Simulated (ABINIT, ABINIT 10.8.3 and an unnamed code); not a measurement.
# Cu2O (Cuprite): Bethe-Salpeter spectra with ABINIT

Wanted: excitons and ε₂ of Cu2O (Cuprite), with cost.

Main program and level: ABINIT 10.8.3 and the unnamed code; LDA and many-body steps on it, plane waves.

Report form: the programs' logs are mostly left out.

The database entry behind the starting cell differs from later determinations by our own check (0.1 to 0.3 % short, probably kX units), so it need not match the best structure at ambient conditions.

In doubt: a PseudoDojo file used here is known to give poor structures and forces (steps 2, 3, 4, 6, 7, 8, 9, 10), which bears on pressures, cells, forces and phonons.

## (1) Set-up

It takes space group Pn-3m (No. 224, cubic). The conventional cell has a = 4.260 Å, b = 4.260 Å, c = 4.260 Å, α = 90.00°, β = 90.00°, γ = 90.00°. Cu has 2 O at 1.84 Å nearest. Nearest to O lie 4 Cu at 1.84 Å. Farther neighbours and most contacts between anions are not listed.

The cell and positions come from the Crystallography Open Database and are kept as given unless a step says otherwise.

## (2) Empty states on the mesh, 4×4×4 mesh, 165 bands

This step: ABINIT 10.8.3; DFT, LDA, plane waves, norm-conserving pseudopotentials.

The sums over transitions need many empty states on a uniform mesh; this step solves for them.

run.abi

```
acell 3*1.0 Angstrom
rprim 
  4.260000000000 0.000000000000 0.000000000000
  0.000000000000 4.260000000000 0.000000000000
  0.000000000000 0.000000000000 4.260000000000
ntypat 2
znucl 29 8
natom 6
typat 1 1 1 1 2 2
xred 
  0.250000000000 0.250000000000 0.250000000000
  0.250000000000 0.750000000000 0.750000000000
  0.750000000000 0.750000000000 0.250000000000
  0.750000000000 0.250000000000 0.750000000000
  0.000000000000 0.000000000000 0.000000000000
  0.500000000000 0.500000000000 0.500000000000
pp_dirpath "pseudos"
pseudos "Cu.upf, O.upf"
ecut 38
ngkpt 4 4 4
nshiftk 1
shiftk 0 0 0
kptopt 1
chksymbreak 0
iscf -2
irdden 1
istwfk *1
nband 165
nbdbuf 14
tolwfr 1e-09
nstep 60
prtvol 0
indata_prefix "in"
outdata_prefix "out"
tmpdata_prefix "tmp"
```

On the command line:

```console
OMP_NUM_THREADS=1 mpirun -n 16 abinit run.abi > log
```

The job ended (16 MPI ranks of Arm Neoverse N1, shared host).

This step gave:

```
gap                                                           : 0.5080 eV
k of the valence top                                          : 0, 0, 0
k of the conduction bottom                                    : 0, 0, 0
least direct gap                                              : 0.5080 eV
k points computed                                             : 10
lowest point of the top converged band, above the valence top : 63.6488 eV
```

On this mesh the gap is 0.508 eV.

The density comes from a self-consistent run that is not shown.

## (3) Screening, 4×4×4 mesh, 151 bands, screening to 119.7 eV

The RPA dielectric matrix is built and inverted for each q.

This step: RPA screening on LDA, plane waves, norm-conserving pseudopotentials.

run.abi, as its differences from that of step 2:

```diff
@@ -24,10 +24,11 @@
 chksymbreak 0
-iscf -2
-irdden 1
 istwfk *1
-nband 165
-nbdbuf 14
-tolwfr 1e-09
-nstep 60
-prtvol 0
+occopt 1
+irdwfk 1
+optdriver 3
+nband 151
+ecuteps 4.4
+inclvkb 2
+awtr 1
+symchi 1
 indata_prefix "in"
```

This step gave:

| Property | Result |
| --- | --- |
| ε∞ with local fields, on this mesh, along the program's q direction | 11.41 |
| the same without local fields | 12.07 |
| plasma frequency | 39.62 eV |
| plane waves in the screening matrix | 251 |

Local fields lower ε∞ by 5 %.

## (4) Self-energy, 4×4×4 mesh, 151 bands, screening to 119.7 eV

The self-energy is evaluated for the states that the input lists, and the levels follow from it, in one-shot runs by the linearised quasiparticle equation.

This step: G0W0 on LDA, plane waves, norm-conserving pseudopotentials.

run.abi, as its differences from that of step 3:

```diff
@@ -27,8 +27,15 @@
 irdwfk 1
-optdriver 3
+optdriver 4
 nband 151
+gwcalctyp 0
+ecutsigx 38
+symsigma 1
+nkptgw 1
+kptgw 
+  0.0000000000 0.0000000000 0.0000000000
+bdgw 
+  42 47
 ecuteps 4.4
-inclvkb 2
-awtr 1
-symchi 1
+irdscr 1
+ppmodel 1
 indata_prefix "in"
```

This step gave:

* G0W0 gap on the points computed: 1.364 eV
* starting gap on the mesh: 0.5080 eV
* k of the valence top: 0, 0, 0
* k of the conduction bottom: 0, 0, 0
* least direct G0W0 gap on the computed points: 1.364 eV

The gap on the mesh goes from 0.51 eV to 1.36 eV, a correction of +0.86 eV.

The gap opens by 0.856 eV; the next steps shift the empty bands rigidly by 0.856 eV.

## (5) Dielectric constant by perturbation theory

This step: unnamed code; DFT, LDA, linear response to an electric field, plane waves, PAW.

The response to a uniform field gives ε∞, a yardstick for the screening that GW builds on its mesh.

input.yaml

```yaml
crystal:
  lattice:
    - [4.26, 0.0, 0.0]
    - [0.0, 4.26, 0.0]
    - [0.0, 0.0, 4.26]
  atoms:
    - { symbol: Cu, position: [0.25, 0.25, 0.25] }
    - { symbol: Cu, position: [0.25, 0.75, 0.75] }
    - { symbol: Cu, position: [0.75, 0.75, 0.25] }
    - { symbol: Cu, position: [0.75, 0.25, 0.75] }
    - { symbol: O, position: [0.0, 0.0, 0.0] }
    - { symbol: O, position: [0.5, 0.5, 0.5] }
kpoints:
  mp_grid: { grid: [6, 6, 6] }
hamiltonian:
  xc: lda
scf:
  occupations: { method: fixed }
dielectric: {}
```

On the command line:

```console
dft run input.yaml --threads 16 --pin off --max-ram 29491MiB --backend cpu --events-out ev --progress --plain --runs-dir out
```

The job ended after 23 s (16 threads; peak memory 1.2 GiB).

The field response gives a mean ε∞ of 9.12, which the model screening below takes as its input.

## (6) Model screening

This step: ABINIT 10.8.3; Bethe-Salpeter equation on LDA with a scissors shift, plane waves, norm-conserving pseudopotentials.

Light makes an electron and a hole together. The Bethe-Salpeter equation adds their screened attraction and their exchange, in a window of bands around the gap.

run.abi, as its differences from that of step 4:

```diff
@@ -27,15 +27,20 @@
 irdwfk 1
-optdriver 4
-nband 151
-gwcalctyp 0
-ecutsigx 38
-symsigma 1
-nkptgw 1
-kptgw 
-  0.0000000000 0.0000000000 0.0000000000
-bdgw 
-  42 47
-ecuteps 4.4
-irdscr 1
-ppmodel 1
+optdriver 99
+bs_calctype 1
+mbpt_sciss 0.856 eV
+bs_loband 39
+nband 50
+bs_exchange_term 1
+bs_coulomb_term 21
+bs_coupling 0
+bs_algorithm 2
+bs_freq_mesh 0 7 0.05 eV
+zcut 0.15 eV
+ecuteps 4
+ecutwfn 19
+inclvkb 2
+mdf_epsinf 9.12
+irdden 1
+bs_haydock_niter 300
+bs_haydock_tol -0.02 0
 indata_prefix "in"
```

On the command line:

```console
OMP_NUM_THREADS=1 mpirun -n 16 abinit run.abi > log
```

This step gave:

```
direct gap of the transition levels : 1.364 eV
transitions in the window           : 2304
Coulomb term of one mesh cell       : 0.2630 eV
```

The ε₂ has structure finer than the step of the table below, so its rows give means over 0.25 eV, whole bins alone (the curve runs from 0 to 6.95 eV). Peaks (eV: height): BSE 1.800: 14.0, 2.850: 13.2, 3.250: 15.4, 4.200: 11.3; no electron-hole interaction 2.050: 12.1, 3.150: 10.3, 3.600: 14.7, 4.550: 12.1; Kohn-Sham, no shift 1.200: 12.0, 2.300: 10.2, 2.750: 14.7, 3.700: 12.1.

Mean over the three Cartesian directions of q; broadening 0.15 eV; transition window only. Limits: finite bands, cutoff and mesh; d shell near the gap, gap tends to lie low; exciton not shown settled in the k mesh. The ε₂ by photon energy; means over each step:

```csv
photon energy (eV),BSE,no electron-hole interaction,"Kohn-Sham, no shift"
0.25,0.0847,0.0525,0.215
0.50,0.186,0.112,0.549
0.75,0.331,0.190,1.39
1.00,0.588,0.307,5.19
1.25,1.19,0.519,9.39
1.50,3.49,1.02,3.15
1.75,11.2,2.89,1.95
2.00,6.00,9.49,3.26
2.25,2.60,5.34,8.50
2.50,3.32,2.14,9.34
2.75,9.14,2.38,13.7
3.00,11.9,6.20,8.98
3.25,14.4,9.05,6.86
3.50,9.75,12.4,9.44
3.75,6.57,11.8,11.1
4.00,9.12,6.68,6.91
4.25,10.2,8.32,4.73
4.50,5.94,11.1,4.87
4.75,3.45,8.85,2.93
5.00,3.66,5.08,2.41
5.25,2.60,5.09,2.55
5.50,1.83,3.78,1.94
5.75,2.19,2.35,1.42
6.00,1.86,2.56,1.18
6.25,1.23,2.32,1.01
6.50,1.06,1.55,0.852
6.75,0.889,1.30,0.897
```

## (7) Empty states on the mesh, 4×4×4 mesh, 62 bands

This step: DFT, LDA, plane waves, norm-conserving pseudopotentials.

run.abi, as its differences from that of step 6:

```diff
@@ -21,26 +21,13 @@
 nshiftk 1
-shiftk 0 0 0
-kptopt 1
+shiftk 0.11 0.21 0.31
+kptopt 3
 chksymbreak 0
+iscf -2
+irdden 1
 istwfk *1
-occopt 1
-irdwfk 1
-optdriver 99
-bs_calctype 1
-mbpt_sciss 0.856 eV
-bs_loband 39
-nband 50
-bs_exchange_term 1
-bs_coulomb_term 21
-bs_coupling 0
-bs_algorithm 2
-bs_freq_mesh 0 7 0.05 eV
-zcut 0.15 eV
-ecuteps 4
-ecutwfn 19
-inclvkb 2
-mdf_epsinf 9.12
-irdden 1
-bs_haydock_niter 300
-bs_haydock_tol -0.02 0
+nband 62
+nbdbuf 4
+tolwfr 1e-09
+nstep 60
+prtvol 0
 indata_prefix "in"
```

Numbers from this step:

```
gap                                                           : 0.6163 eV
k of the valence top                                          : 0.0275, 0.0525, 0.0775
k of the conduction bottom                                    : 0.0275, 0.0525, 0.0775
least direct gap                                              : 0.6163 eV
k points computed                                             : 64
lowest point of the top converged band, above the valence top : 12.93 eV
```

On this mesh the gap is 0.616 eV.

## (8) Shifted k mesh (4×4×4)

This step: Bethe-Salpeter equation on LDA with a scissors shift, plane waves, norm-conserving pseudopotentials.

run.abi, as its differences from that of step 7:

```diff
@@ -24,10 +24,23 @@
 chksymbreak 0
-iscf -2
+istwfk *1
+occopt 1
+irdwfk 1
+optdriver 99
+bs_calctype 1
+mbpt_sciss 0.856 eV
+bs_loband 27
+nband 50
+bs_exchange_term 1
+bs_coulomb_term 21
+bs_coupling 0
+bs_algorithm 2
+bs_freq_mesh 0 7 0.05 eV
+zcut 0.15 eV
+ecuteps 3
+ecutwfn 19
+inclvkb 2
+mdf_epsinf 9.12
 irdden 1
-istwfk *1
-nband 62
-nbdbuf 4
-tolwfr 1e-09
-nstep 60
-prtvol 0
+bs_haydock_niter 300
+bs_haydock_tol -0.02 0
 indata_prefix "in"
```

Numbers from this step:

| Item | Value |
| --- | --- |
| direct gap of the transition levels | 1.472 eV |
| transitions in the window | 6912 |
| Coulomb term of one mesh cell | 0.2630 eV |

## (9) Empty states on the mesh, 6×6×6 mesh, 62 bands

This step: DFT, LDA, plane waves, norm-conserving pseudopotentials.

run.abi, as its differences from that of step 8:

```diff
@@ -19,3 +19,3 @@
 ecut 38
-ngkpt 4 4 4
+ngkpt 6 6 6
 nshiftk 1
@@ -24,23 +24,10 @@
 chksymbreak 0
+iscf -2
+irdden 1
 istwfk *1
-occopt 1
-irdwfk 1
-optdriver 99
-bs_calctype 1
-mbpt_sciss 0.856 eV
-bs_loband 27
-nband 50
-bs_exchange_term 1
-bs_coulomb_term 21
-bs_coupling 0
-bs_algorithm 2
-bs_freq_mesh 0 7 0.05 eV
-zcut 0.15 eV
-ecuteps 3
-ecutwfn 19
-inclvkb 2
-mdf_epsinf 9.12
-irdden 1
-bs_haydock_niter 300
-bs_haydock_tol -0.02 0
+nband 62
+nbdbuf 4
+tolwfr 1e-09
+nstep 60
+prtvol 0
 indata_prefix "in"
```

Numbers from this step:

| Item | Value |
| --- | --- |
| gap | 0.5562 eV |
| k of the valence top | 0.0183, 0.035, 0.0517 |
| k of the conduction bottom | 0.0183, 0.035, 0.0517 |
| least direct gap | 0.5562 eV |
| k points computed | 216 |
| lowest point of the top converged band, above the valence top | 12.79 eV |

On this mesh the gap is 0.556 eV.

## (10) Denser, shifted k mesh (6×6×6)

This step: Bethe-Salpeter equation on LDA with a scissors shift, plane waves, norm-conserving pseudopotentials.

run.abi, as its differences from that of step 9:

```diff
@@ -24,10 +24,23 @@
 chksymbreak 0
-iscf -2
+istwfk *1
+occopt 1
+irdwfk 1
+optdriver 99
+bs_calctype 1
+mbpt_sciss 0.856 eV
+bs_loband 40
+nband 50
+bs_exchange_term 1
+bs_coulomb_term 21
+bs_coupling 0
+bs_algorithm 2
+bs_freq_mesh 0 7 0.05 eV
+zcut 0.15 eV
+ecuteps 3
+ecutwfn 19
+inclvkb 2
+mdf_epsinf 9.12
 irdden 1
-istwfk *1
-nband 62
-nbdbuf 4
-tolwfr 1e-09
-nstep 60
-prtvol 0
+bs_haydock_niter 300
+bs_haydock_tol -0.02 0
 indata_prefix "in"
```

Numbers from this step:

* direct gap of the transition levels: 1.412 eV
* transitions in the window: 6480
* Coulomb term of one mesh cell: 0.1754 eV

Mean over the three Cartesian directions of q; broadening 0.15 eV; transition window only. Limits: finite bands, cutoff and mesh; d shell near the gap, gap tends to lie low; exciton not shown settled in the k mesh. Table of ε₂ by photon energy; read off at these points:

```csv
photon energy (eV),BSE,no electron-hole interaction,"Kohn-Sham, no shift"
0.00,0,0,0
0.20,0.0324,0.0208,0.0563
0.40,0.0669,0.0427,0.120
0.60,0.106,0.0669,0.205
0.80,0.154,0.0951,0.335
1.00,0.216,0.130,0.594
1.20,0.305,0.175,1.36
1.40,0.448,0.240,2.82
1.60,0.722,0.344,3.24
1.80,1.44,0.543,3.26
2.00,3.59,1.08,4.05
2.20,4.70,2.55,4.28
2.40,4.66,3.29,5.65
2.60,5.72,3.20,8.04
2.80,7.05,3.84,10.7
3.00,9.75,4.27,12.2
3.20,12.0,5.07,11.4
3.40,13.8,7.41,9.70
3.60,12.2,9.96,8.52
3.80,9.61,12.1,8.01
3.85,9.18,12.2,7.79
4.00,8.20,11.9,7.05
4.20,7.00,10.1,5.59
4.40,5.99,8.79,4.24
4.60,4.62,8.21,3.27
4.80,3.47,7.37,2.70
5.00,2.54,6.02,1.98
5.20,2.06,4.60,1.51
5.40,1.86,3.50,1.37
5.60,1.45,2.87,1.39
5.80,1.11,2.20,1.33
6.00,1.03,1.60,1.27
6.20,1.11,1.39,1.27
6.40,1.13,1.39,1.19
6.60,1.06,1.37,1.10
6.80,1.04,1.28,0.970
```

## (11) Negative scissors

run.abi, as its differences from that of step 10:

```diff
@@ -19,6 +19,6 @@
 ecut 38
-ngkpt 6 6 6
+ngkpt 4 4 4
 nshiftk 1
-shiftk 0.11 0.21 0.31
-kptopt 3
+shiftk 0 0 0
+kptopt 1
 chksymbreak 0
@@ -29,18 +29,15 @@
 bs_calctype 1
-mbpt_sciss 0.856 eV
-bs_loband 40
-nband 50
+mbpt_sciss -3.0 eV
+bs_loband 42
+nband 47
 bs_exchange_term 1
-bs_coulomb_term 21
+bs_coulomb_term 11
 bs_coupling 0
-bs_algorithm 2
-bs_freq_mesh 0 7 0.05 eV
+bs_algorithm 1
+bs_freq_mesh 0 1 0.05 eV
 zcut 0.15 eV
-ecuteps 3
+ecuteps 4
 ecutwfn 19
 inclvkb 2
-mdf_epsinf 9.12
-irdden 1
-bs_haydock_niter 300
-bs_haydock_tol -0.02 0
+irdscr 1
 indata_prefix "in"
```

The run stopped with an error.

The program's words: The integral of the imaginary of dielectric function is negative !!!

The fault put into this input: negative scissors.

## (12) The runs together

```csv
run,mesh,transitions,broadening (eV),direct gap (eV),lowest state (eV),binding (eV),mesh cell's term (eV),tallest peak (eV),height
model screening,4×4×4,2304,0.15,1.364,-,-,0.263,3.25,15.4
shifted k mesh (4×4×4),4×4×4,6912,0.15,1.472,-,-,0.263,3.40,16.3
"denser, shifted k mesh (6×6×6)",6×6×6,6480,0.15,1.412,-,-,0.175,3.40,13.8
```

## (13) What came out

```json
{"model screening": "tallest peak 3.2 eV", "shifted k mesh (4×4×4)": "tallest peak 3.4 eV", "denser, shifted k mesh (6×6×6)": "tallest peak 3.4 eV"}
```

Shifted k mesh (4×4×4), against «model screening (4×4×4)»: the tallest peak goes from 3.25 eV to 3.40 eV (keys changed: shiftk, kptopt, bs_loband and ecuteps). Denser, shifted k mesh (6×6×6), against «shifted k mesh (4×4×4)»: the tallest peak stays (keys changed: ngkpt, bs_loband and the band window). A rigid shift treats all transitions alike. In the G0W0 table the openings from the upper filled bands to the empty bands at the same k run from +0.27 to +0.86 eV (median +0.27), where the shift is +0.86 eV, so peaks stand off by such differences. Lines within a few meV of each other can be one level split by numerical noise, or distinct levels. Screening is static and electronic alone, and only transitions inside the band window count. A d shell, filled or nearly so, lies near the gap. One-shot GW converges very slowly in bands there, not always from below, and on a semilocal start the gap tends to come out low; starts rich in exact exchange can overshoot instead.

[Paths, hosts, dates, memory and timing lines, banners, echoed tables and standing remarks are left out of the program output.]

[Logs are printed without paths, hosts, clocks, repeated set-up lines and the standing remarks that a program may print on its own settings, such as how far it seeks lower states.]

[Runs of the session that timed out or met a known fault of the program may be left out.]

[Hosts, paths, dates, database ids (printed as entryN), source tags and the programs' standing remarks are cut or masked in the printed files.]

[G0W0 gaps are taken among the corrected bands and points alone; a level outside them can change the order at an edge.]

[Where the unnamed code stands beside ABINIT at settings called matched, ABINIT's density can come from a denser mesh and the files from another edition; pairs whose starting gaps differed by over 0.03 eV were left out, so agreement reads better than it is.]
